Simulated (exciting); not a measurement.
# Electron–core-hole interaction in the O K spectrum of RbBe2BO3F2, part 2 of 2

Aim: the O K absorption edge of RbBe2BO3F2 with the electron–hole interaction treated explicitly, and what each term of the kernel does.

exciting sodium; X-ray absorption, core-level Bethe-Salpeter equation, exchange and statically screened direct term, Tamm-Dancoff, all-electron LAPW+lo LDA.

So far. Step 5 (Independent particles): Maxima (height): 1.8 eV (0.41), 4.9 eV (0.30), 10.1 eV (0.67) and 13.4 eV (0.74). Against the singlet run the r.m.s. difference is 86 %. Moving the earlier curve by +7.3 eV leaves 39 %. The highest maximum lies at 13.4 eV (0.74), against 4.4 eV (1.00). Step 6 (Exchange alone): Maxima (height): 1.9 eV (0.39), 5.0 eV (0.29), 10.1 eV (0.66) and 13.4 eV (0.75). The spectrum differs from the independent-particle run by 4 % r.m.s.

## (7) Coarser mesh

Changed against the first singlet run: k mesh from 3×3×3 to 2×2×2.

input.xml reads:

```
<input>
  <title>RbBe2BO3F2</title>
  <structure speciespath="." autormt="false" epslat="1.0e-5">
    <crystal>
      <basevect>4.1939636739 2.4213860561 12.4847905945</basevect>
      <basevect>-4.1939636739 2.4213860561 12.4847905945</basevect>
      <basevect>0.0000000000 -4.8427721123 12.4847905945</basevect>
    </crystal>
    <species speciesfile="Rb.xml" rmt="1.901">
      <atom coord="0.0000000000 0.0000000000 0.0000000000"/>
    </species>
    <species speciesfile="F.xml" rmt="1.253">
      <atom coord="0.7276666667 0.7276666667 0.7276666667"/>
      <atom coord="0.2723333333 0.2723333333 0.2723333333"/>
    </species>
    <species speciesfile="O.xml" rmt="1.253">
      <atom coord="0.5000000000 0.8080500000 0.1919500000"/>
      <atom coord="0.8080500000 0.1919500000 0.5000000000"/>
      <atom coord="0.1919500000 0.5000000000 0.8080500000"/>
    </species>
    <species speciesfile="B.xml" rmt="1.253">
      <atom coord="0.5000000000 0.5000000000 0.5000000000"/>
    </species>
    <species speciesfile="Be.xml" rmt="1.552">
      <atom coord="0.8048666667 0.8048666667 0.8048666667"/>
      <atom coord="0.1951333333 0.1951333333 0.1951333333"/>
    </species>
  </structure>
  <groundstate do="skip" xctype="LDA_PW" ngridk="3 3 3" rgkmax="6.5" gmaxvr="14" nempty="8" swidth="0.001" maxscl="100" epsengy="1e-5"/>
  <xs xstype="BSE" ngridk="2 2 2" ngridq="2 2 2" vkloff="0.097 0.273 0.493" rgkmax="6.5" nempty="47" gqmax="3" lmaxapwwf="5" lmaxemat="2" broad="0.01654" tevout="true">
    <energywindow intv="18.124 19.741" points="439"/>
    <screening screentype="full" nempty="75"/>
    <BSE xas="true" xasspecies="3" xasatom="1" xasedge="K" bsetype="singlet" nstlxas="1 43"/>
    <qpointset>
      <qpoint>0 0 0</qpoint>
    </qpointset>
    <plan>
      <doonly task="xsgeneigvec"/>
      <doonly task="writepmatxs"/>
      <doonly task="scrgeneigvec"/>
      <doonly task="scrwritepmat"/>
      <doonly task="screen"/>
      <doonly task="scrcoulint"/>
      <doonly task="exccoulint"/>
    </plan>
  </xs>
</input>
```

input.xml for the last start (plan only) reads:

```
  <plan>
    <doonly task="bse"/>
  </plan>
```

Run with:

```bash
> OMP_NUM_THREADS=1 mpirun -n 4 exciting
> OMP_NUM_THREADS=4 exciting
```

Numbers of over 12 decimals in the logs are rounded to 6 here.

Output:

```text
| EXCITING SODIUM started for task xsgeneigvec ( 301)                          =
One-shot GS runs for BSE calculations
One-shot GS runs for k+qmt/2 grids
Info(xsgeneigvec): Generating eigenvectors for Q-point      1
Info(xsgeneigvec): Generation of eigenvectors finished
| EXCITING SODIUM started for task writepmatxs ( 320)                          =
Info(writepmatxs): Momentum matrix elements finished
| EXCITING SODIUM started for task scrgeneigvec ( 401)                         =
One-shot GS runs for BSE calculations
One-shot GS runs for k+qmt/2 grids
[...]
Info(setup_bse_block): Setting up RR part of hamiltonian
Info(setup_bse_block): Singlet spin state
Info(bse): Diagonalizing RR Hamiltonian (TDA)
Info(bse): Invoking Lapack routine ZHEEVR
       688 eigen solutions found in the interval:
         i1=       1 i2=     688
Info(bse): Writing excition energies and oscillator strengths to text file.
Info(makespectrum_dist): Making spectrum using formula for coupling with time reversed AR basis.
Info(makespectrum_dist): Using formalism for vanishing momentum transfer.
Info(writederived): Writing quantities derived from the macroscopic dielectric function.
Info(bselauncher): Spectrum finished for iqmt=  1
Info(bselauncher): All done for BSE type singlet
```

The job ended after 7.3 min (4 MPI ranks of Arm Neoverse V1, shared host).

Wall time by task: xsgeneigvec 27 s, writepmatxs 6.3 s, scrgeneigvec 26 s, scrwritepmat 6.9 s, screen 1.8 min, scrcoulint 2.1 min, exccoulint 2.2 min, bse 1.5 s.

These settings are cheaper. Against the singlet run the r.m.s. difference is 5 %. The first bright state moves from -2.40 to -2.45 eV. The lowest bare transition of this run lies at 0.61 eV, against 0.28. A coarse mesh samples few band energies, and it inflates the long-range part of the attraction.

| E (eV) | first run | this run |
| --- | --- | --- |
| -5.0 | 0.03 | 0.03 |
| -4.0 | 0.06 | 0.07 |
| -3.0 | 0.26 | 0.28 |
| -2.0 | 0.41 | 0.38 |
| -1.0 | 0.17 | 0.18 |
| 0.0 | 0.30 | 0.29 |
| 1.0 | 0.40 | 0.43 |
| 2.0 | 0.44 | 0.43 |
| 3.0 | 0.58 | 0.61 |
| 4.0 | 0.90 | 0.93 |
| 5.0 | 0.86 | 0.83 |
| 6.0 | 0.61 | 0.56 |
| 7.0 | 0.45 | 0.46 |
| 8.0 | 0.38 | 0.37 |
| 9.0 | 0.35 | 0.34 |
| 10.0 | 0.29 | 0.28 |
| 11.0 | 0.22 | 0.24 |
| 12.0 | 0.22 | 0.21 |
| 13.0 | 0.16 | 0.17 |
| 14.0 | 0.15 | 0.15 |
| 15.0 | 0.13 | 0.13 |
| 16.0 | 0.10 | 0.10 |
| 17.0 | 0.09 | 0.10 |
| 18.0 | 0.09 | 0.09 |

## (8) From independent particles to the full kernel

| level | curve passes 0.15 (eV) | highest maximum (eV) | its height |
| --- | --- | --- | --- |
| IP | 1.2 | 13.4 | 0.74 |
| RPA | 1.2 | 13.4 | 0.75 |
| singlet | -3.3 | 4.4 | 1.00 |

| E (eV) | IP | RPA | singlet |
| --- | --- | --- | --- |
| -5.0 | 0.01 | 0.01 | 0.03 |
| -4.0 | 0.01 | 0.01 | 0.06 |
| -3.0 | 0.01 | 0.01 | 0.26 |
| -2.0 | 0.01 | 0.01 | 0.41 |
| -1.0 | 0.02 | 0.02 | 0.17 |
| 0.0 | 0.04 | 0.04 | 0.30 |
| 1.0 | 0.12 | 0.11 | 0.40 |
| 2.0 | 0.38 | 0.37 | 0.44 |
| 3.0 | 0.16 | 0.16 | 0.58 |
| 4.0 | 0.20 | 0.19 | 0.90 |
| 5.0 | 0.30 | 0.29 | 0.86 |
| 6.0 | 0.22 | 0.21 | 0.61 |
| 7.0 | 0.29 | 0.27 | 0.45 |
| 8.0 | 0.44 | 0.41 | 0.38 |
| 9.0 | 0.57 | 0.55 | 0.35 |
| 10.0 | 0.67 | 0.65 | 0.29 |
| 11.0 | 0.56 | 0.56 | 0.22 |
| 12.0 | 0.52 | 0.51 | 0.22 |
| 13.0 | 0.69 | 0.69 | 0.16 |
| 14.0 | 0.61 | 0.64 | 0.15 |
| 15.0 | 0.46 | 0.48 | 0.13 |
| 16.0 | 0.41 | 0.43 | 0.10 |
| 17.0 | 0.33 | 0.34 | 0.09 |
| 18.0 | 0.24 | 0.25 | 0.09 |

## (9) What came out

```
absorber and edge   : O K, atom 4
surroundings        : nearest neighbours 1 B at 1.37 Å and 2 Be at 1.64 Å (site symmetry 2)
first bright state  : -2.40 eV from the Kohn–Sham onset, on this mesh
highest maximum     : 4.4 eV
cost of the BSE run : 43 min on 4 MPI ranks of Arm Neoverse V1, shared host; the last task ran on as many threads
```

**Reading.** Is a core exciton bound? Yes on this mesh: the first bright state (over 5 % of the brightest) lies at -2.40 eV from the Kohn–Sham onset and at -2.69 eV from the lowest bare transition of its own mesh; weaker or dark states reach down to -2.46 eV. Exchange alone changes the independent-particle spectrum by 4 % r.m.s. With 27 k points the binding energies are rough, and fine structure above the first lines is partly noise of the mesh. Exchange and the short-range direct term aren't converged in the kernel cutoff. The zero comes from the unshifted 3×3×3 ground-state mesh; it is exact only where the band minimum lies on that mesh. The Kohn–Sham onset, 505 eV, is no photon energy: the scale needs a rigid shift. No quasiparticle correction widens the gap or stretches the bands. Vibrations and energy-dependent lifetimes are left out. The structure is a published determination, not relaxed.

[Banner, clock and machine lines of the logs are left out without a mark of their own.]

[Logs are printed without paths, hosts, clocks, repeated set-up lines and the standing remarks that a program may print on its own settings, such as how far it seeks lower states.]

[Hosts, paths, dates, database ids (printed as entryN), source tags and the programs' standing remarks are cut or masked in the printed files.]
